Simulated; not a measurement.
# CdS (F-43m): P_S, q = −1, part 2 of 2

One charge state (−1) of a substitutional impurity in CdS (F-43m), run in a cell of 54 host atoms with 1 S taken out and 1 P put in.

Plane-wave PAW DFT, r2SCAN; relaxation and single points of a defect supercell at fixed charge in a uniform background.

So far: Set-up; Relaxation, r2SCAN.

## (3) Levels and charges at this geometry

Level of this step: plane-wave PAW DFT, r2SCAN; single point of a charged defect supercell on the structure relaxed with r2SCAN; PAW set soft_1.

The relaxed structure is kept and the sampling changed to a 2×2×2 shifted mesh. This run also reports how far each state near the gap is spread.

The sampling is now a 2×2×2 shifted mesh.

Contents of qm1.point/input.yaml:

```yaml
crystal:
  checkpoint: "../qm1.relax.run"
  host: checkpoint
total_charge: -1
basis:
  ecutwfc: 500
  xc_grid: 2
hamiltonian:
  xc: r2scan
  pseudopotentials: { kind: paw, paw: { folder: soft_1 } }
kpoints:
  mp_grid: { grid: [2, 2, 2], shift: [0.5, 0.5, 0.5] }
scf:
  occupations: { method: fermi_dirac, width: 0.01 }
  max_iter: 100
output:
  forces: true
  eigenvalues: true
  charged_corrections:
    epsilon: 6.49
    static_epsilon: 10.34
    defect_position: [0.25, 0.583333, 0.583333]
  eigenstates: { localisation: true }
  populations: true
  band_densities: [{ bands: [v1, v1] }, { bands: [c1, c1] }]
  write_density: true
  write_potential: true
  volumetric_format: npy
checkpoint:
  read: "../qm1.relax.run"
  write: "../qm1.point.run"
  compress: false
  write_wavefunctions: false
  write_every: 100000
```

Run with:

```sh
$ dft run input.yaml --threads 4 --pin off --max-ram 15073MiB --backend cpu --events-out ev --progress --plain --runs-dir out
```

Numbers of over 12 decimals in the logs are rounded to 6 here.

The log of the run:

```text
[...]
crystal.checkpoint: the structure is that of <dir>, a `relax` run, at its step 4: its result, under r2scan at a charge of -1 e; 54 atoms read, 0 with a starting moment; crystal.structure_sha256 for this input is
[...]
Crystal: 54 atoms, lattice volume = 1371.338 Å³
Basis set: ecut = 500 eV, 34717 PW (Γ), exchange–correlation on 192×192×192 points (8 copies of the dense FFT grid, shifted against one another)
Bands: 422, of which v1, the nominal top of the filled ones, is band 351 counted from 1 (350 counted from 0)
Symmetry: 1 space group operations
[...]
k-points: 4 of 8 (time reversal used)
[...]
SCF iter   7: F=-247587.134686 eV  HF=-247587.134686 eV  |F-HF|=1.42e-8  |Δ(HF+E_count)|=   1.54e-7  Δρ=1.32e-6  dr2=2.55e-8  dr2_τ=1.49e-9  ethr=1.42e-11  ⟨swp⟩=14.2  Hψ=14632  notcnv=0
SCF 1 converged in 7 iterations: F = -247587.134686 eV  dr2 = 2.55e-8
[...]
SCF converged after 7 iterations
Free energy (F): -247587.134686 eV
[...]
Internal energy: -247587.134686 eV  (E = F + TS)
E sigma→0 (E₀):  -247587.134686 eV
Fermi energy:    7.540289 eV
[...]
--- Forces (eV/Å), atoms counted from 1 ---
  atom   1  Cd     0.02347533     0.04247943     0.03420601
  atom   2  S     -0.03500900    -0.03264336    -0.02917775
  [... 1 atom left out ...]
  atom   4  S     -0.03699445    -0.03813585    -0.02662964
  [... 3 atoms left out ...]
  atom   8  S     -0.03934394    -0.03023781    -0.03639701
  [... 1 atom left out ...]
  atom  10  P      0.00531672    -0.00872960    -0.00354888
  [... 1 atom left out ...]
  atom  12  S     -0.03093377    -0.02085660    -0.02812980
  [... 3 atoms left out ...]
  atom  16  S     -0.01636521    -0.01612774    -0.01377359
  atom  17  Cd     0.03712749     0.02939658     0.01750312
  [... 10 atoms left out ...]
  atom  28  S     -0.01738568    -0.02988958    -0.02172444
  atom  29  Cd     0.02363852     0.05129307     0.02745840
  [... 3 atoms left out ...]
  atom  33  Cd     0.01897647     0.02499247     0.04232832
  [... 1 atom left out ...]
  atom  35  Cd     0.01879462     0.03033026     0.01984272
  [... 19 atoms left out ...]
  max |Σ_I F_I| component: 2.95e-3 eV/Å
--- Charged-cell corrections in eV (Makov–Payne, q = -1.000 e, ε = 6.490 of the electrons, 10.340 with the ions) ---
[...]
E_corr1          = +0.288404  (monopole, q²α_M/2εL)
  F Makov-Payne    = n/a  (the rows are of the electrons' constant alone; dft place-levels tells what screens the charge)
[...]
--- Band table (eV) ---
[...]
[... further k-points left out ...]
--- Löwdin populations: 54 sites ---
  site symbol       q [e]
     0     Cd     18.7095
     1      S      7.1214
  [... 1 atom left out ...]
     3      S      7.1222
  [... 3 atoms left out ...]
     7      S      7.1222
  [... 1 atom left out ...]
     9      P      6.4667
  [... 1 atom left out ...]
    11      S      7.1222
  [... 3 atoms left out ...]
    15      S      7.1223
    16     Cd     18.7406
  [... 10 atoms left out ...]
    27      S      7.1223
    28     Cd     18.7399
  [... 3 atoms left out ...]
    32     Cd     18.7403
  [... 1 atom left out ...]
    34     Cd     18.7423
  [... 19 atoms left out ...]
  spilling = 0.007240 (of n_electrons = 702.000000)
--- Band densities, each state counted as filled ---
  window                                       electrons  max residual (eV)  cut levels
  bands: [v1, v1]                               2.000000             2.0e-9           0
  bands: [c1, c1]                               2.000000             1.1e-4           0
```

Elapsed: 4.6 min, on 4 threads of Arm Neoverse V2, shared host; peak memory 11 GiB.

In the SCF lines HF is the Harris–Foulkes energy and dr2 the Hartree energy of the density residual, in eV; the loop may stop once dr2 is under the threshold and the program's other checks hold. Hψ counts applications of the Hamiltonian.

Under r2SCAN at a 2×2×2 shifted mesh the largest force component on this structure is 0.06 eV/Å.

States next to the filling edge at the first k-point, on the run's own zero (eigenstates.tsv). The participation number counts the atoms that a state is spread over, of 54; bands count from 0.

```
spin  band  energy (eV)  occupation  participation  largest share on  share
both   345        5.859        2.00           30.1               S38   0.06
both   346        6.096        2.00           31.7               S50   0.05
both   347        6.097        2.00           31.7               S42   0.05
both   348        6.467        2.00            5.6               P10   0.38
both   349        6.731        2.00            6.9               P10   0.33
both   350        6.733        2.00            6.9               P10   0.33
both   351        8.341        0.00           52.5              Cd43   0.02
both   352        9.517        0.00           50.9              Cd43   0.03
both   353        9.773        0.00           48.1               Cd7   0.04
both   354        9.911        0.00           40.8              Cd39   0.05
both   355        9.913        0.00           41.0               Cd1   0.04
```

Under r2SCAN at the first k-point of a 2×2×2 shifted mesh, the highest filled state is spread over 7 of 54 atoms, and the lowest empty one, 1.61 eV above it, is spread over 52 of 54 atoms.

Löwdin populations of the atoms near the centre, and their excess over far atoms of the same element, which can also hold differences between inequivalent host sites (the log counts sites from 0):

```
atom  distance from the centre (Å)  electrons  excess
 P10                          0.02      6.467       -
Cd35                          2.44     18.742   0.034
Cd33                          2.46     18.740   0.032
Cd29                          2.47     18.740   0.031
Cd17                          2.47     18.741   0.032
 S28                          4.16      7.122   0.001
 S16                          4.17      7.122   0.001
  S8                          4.17      7.122   0.001
```

Smooth density of the highest filled band in the ac plane at fractional y = 0.583, through the centre, with atoms of S and P within 0.45 Å of it.

Ten steps, logarithmic in the rise over the least value, from '0' (0.00 Å⁻³) to '9' (0.14 Å⁻³), each cell a mean:
```
00000134431000000222100000125677410
21000001221000000122000000013465234
52100002344210000000122100000113677
53100001244320000000122210000003577
31001100012210000000001100000001234
12233332100000000000000000000000000
44456665420000000000000000000000001
34457888642121001221000000012100101
13457999864210001344111100123431221
11346788646642101344123210013453244
31023455579975310123134421001343145
31000124689987421000013321000111023
11000013568887531000000111000000001
00000001345665431000000000000000000
00000000124444310121000000000000000
00000233211344312455310000001111000
00000134542001103577520000001232100
00000012333100002467423310000121011
10000012442100001233267642000000122
21000012454310000000367653100000122
10000001233310000000134543100000001
00000000011110000000011221101100000
00000111100000000000000000123332100
00000233320000000111000000134665310
```
Columns run along a (12.5 Å), rows up along c (12.5 Å). Atoms in or near the plane, at fractional coordinates: S at (0.25, 0.25), P at (0.25, 0.58), S at (0.25, 0.92), S at (0.58, 0.25), S at (0.58, 0.58), S at (0.58, 0.92), S at (0.92, 0.25), S at (0.91, 0.58), S at (0.91, 0.92).

Smooth density of the lowest empty band in the ac plane at fractional y = 0.583, through the centre, with atoms of S and P within 0.45 Å of it.

Ten steps, logarithmic in the rise over the least value, from '0' (0.19 × 1e-3 Å⁻³) to '9' (9.89 × 1e-3 Å⁻³), each cell a mean:
```
56663589986356643689975466533799974
34554479888634553589898535543688887
52344247878753443268899843443367788
52122213577753333324788741334334677
21001110123333333333334322333443333
33210000123344433334555554433344554
54422222224455543333456666543233455
55433566543455433455434666533565444
34433688876434432578875355524788763
31222578668642321478798623422798787
61011357778863110157899840110489998
52000024678763001114788740011036787
32221001345543001223344321122222334
55542100123333210124555555432234555
77653110024444320012466776542223467
77763355422455431355445677642565446
56663489875345542578874466643799864
44553389878644543478798535543698897
63343158988753444357899841342378899
63122104788753334334688750123225788
32222210134333333433334420012233333
55542101234444433334555443211124555
77652011135666542222456665420112467
77753367633566642466435666523676446
```
Columns run along a (12.5 Å), rows up along c (12.5 Å). Atoms in or near the plane, at fractional coordinates: S at (0.25, 0.25), P at (0.25, 0.58), S at (0.25, 0.92), S at (0.58, 0.25), S at (0.58, 0.58), S at (0.58, 0.92), S at (0.92, 0.25), S at (0.91, 0.58), S at (0.91, 0.92).

Valence density in the ac plane at fractional y = 0.583, through the centre, with atoms of S and P within 0.45 Å of it. It is the smooth field of the valence electrons, not physical close to the nuclei.

Values in e/Å³, 13 rows by 16 columns, each cell a mean:
```
0.3 0.3 0.5 0.9 0.8 0.4 0.3 0.3 0.9 0.8 0.5 0.3 0.2 0.7 0.8 0.7
0.3 0.1 0.1 0.6 0.9 0.6 0.1 0.1 0.5 0.8 0.8 0.2 0.1 0.3 0.7 0.9
0.2 0.1 0.0 0.1 0.3 0.3 0.1 0.0 0.1 0.2 0.4 0.1 0.0 0.0 0.1 0.4
0.9 0.3 0.1 0.1 0.3 0.9 0.4 0.1 0.1 0.2 0.6 0.7 0.1 0.1 0.1 0.3
0.6 0.5 0.4 0.5 0.5 0.6 0.6 0.3 0.8 0.7 0.5 0.6 0.3 0.7 0.8 0.5
0.3 0.1 0.3 0.5 0.4 0.4 0.1 0.1 0.7 0.7 0.8 0.2 0.1 0.5 0.7 0.9
0.3 0.0 0.0 0.2 0.5 0.4 0.1 0.0 0.1 0.5 0.5 0.2 0.0 0.1 0.3 0.6
0.5 0.1 0.1 0.1 0.2 0.7 0.3 0.1 0.1 0.1 0.5 0.4 0.1 0.1 0.1 0.3
0.9 0.4 0.3 0.6 0.4 0.7 0.7 0.3 0.5 0.5 0.5 0.9 0.3 0.5 0.6 0.4
0.3 0.2 0.4 0.9 0.8 0.4 0.1 0.2 0.8 0.7 0.7 0.2 0.2 0.6 0.8 0.8
0.3 0.0 0.1 0.4 0.8 0.5 0.1 0.0 0.2 0.7 0.8 0.2 0.0 0.1 0.6 0.8
0.3 0.1 0.0 0.1 0.2 0.3 0.1 0.0 0.0 0.1 0.3 0.2 0.0 0.0 0.1 0.3
1.1 0.4 0.2 0.3 0.3 0.8 0.6 0.2 0.3 0.2 0.6 0.9 0.2 0.3 0.3 0.4
```
Columns run along a (12.5 Å), rows up along c (12.5 Å). Atoms in or near the plane, at fractional coordinates: S at (0.25, 0.25), P at (0.25, 0.58), S at (0.25, 0.92), S at (0.58, 0.25), S at (0.58, 0.58), S at (0.58, 0.92), S at (0.92, 0.25), S at (0.91, 0.58), S at (0.91, 0.92).

From the caveats of place-levels on the r2SCAN run of this state at a 2×2×2 shifted mesh, each cut to its opening words:

- charge −1: it parts from the run at its places by a charge that spreads by about 1.8 Å along one vector (1.8 Å or more is wide), by its potential at epsilon 6.49, taken [...]
- charge −1: its alignment with the host at atomic sites is doubtful: the mean over the far sites moves by +0.0649 eV from their farther parts to their nearer, more than [...]

## (4) What came out

```yaml
charge: −1
total_moment: none, the run has no spin polarisation
energy_gained_in_the_first_finished_relaxation_of_this_state_as_set_up: 0.67 eV, from the randomly displaced start
largest_displacement_from_the_ideal_sites: 0.10 Å
neighbours_of_p10: Cd 2.45, Cd 2.46, Cd 2.46, Cd 2.46, S 4.16, S 4.16, S 4.16, S 4.17, S 4.18, S 4.18, S 4.18, S 4.18, S 4.18, S 4.18 Å
move_of_p10_off_its_site: 0.01 Å
highest_filled_state_at_the_first_k_point: spread over 7 of 54 atoms
lowest_empty_state_at_the_first_k_point: 1.61 eV above it, spread over 52 of 54 atoms
```

What this shows: At charge −1 the cell relaxes by 0.67 eV from its start (a figure that depends in part on that start) in its first finished relaxation; after the last one (r2SCAN) atoms stand up to 0.10 Å from the ideal sites; at the first k-point the highest filled state is spread over 7 of 54 atoms and the lowest empty one lies 1.61 eV above it. place-levels (r2SCAN) holds charge −1 at 0 μB, and puts (0/−1) at 0.50 eV above the valence top, with a gap of 1.54 eV. The energy fell by 0.674 eV from the randomly displaced start; against the sites as typed, Cd35 ends farthest off, by 0.10 Å, once the mean shift is taken out. Against a neutral run at the same places, place-levels reads the difference in charge as wide (1.77 Å where it is widest against the cell, wide from 1.76 Å); the carrier so read can be that of either run. What this leaves open: r2SCAN makes the gap too small and tends to spread out bound carriers; spin–orbit coupling, which can matter with heavy atoms, is left out.

[Logs are printed without paths, hosts, clocks, repeated set-up lines and the standing remarks that a program may print on its own settings, such as how far it seeks lower states.]

[Hosts, paths, dates, database ids (printed as entryN), source tags and the programs' standing remarks are cut or masked in the printed files.]

[A defect's name tells the site on which it was built; relaxed atoms can leave that site.]

[For some hosts the program warned that the k-mesh of the response run may be too coarse for force constants and the static dielectric constant; such warnings are not shown here.]
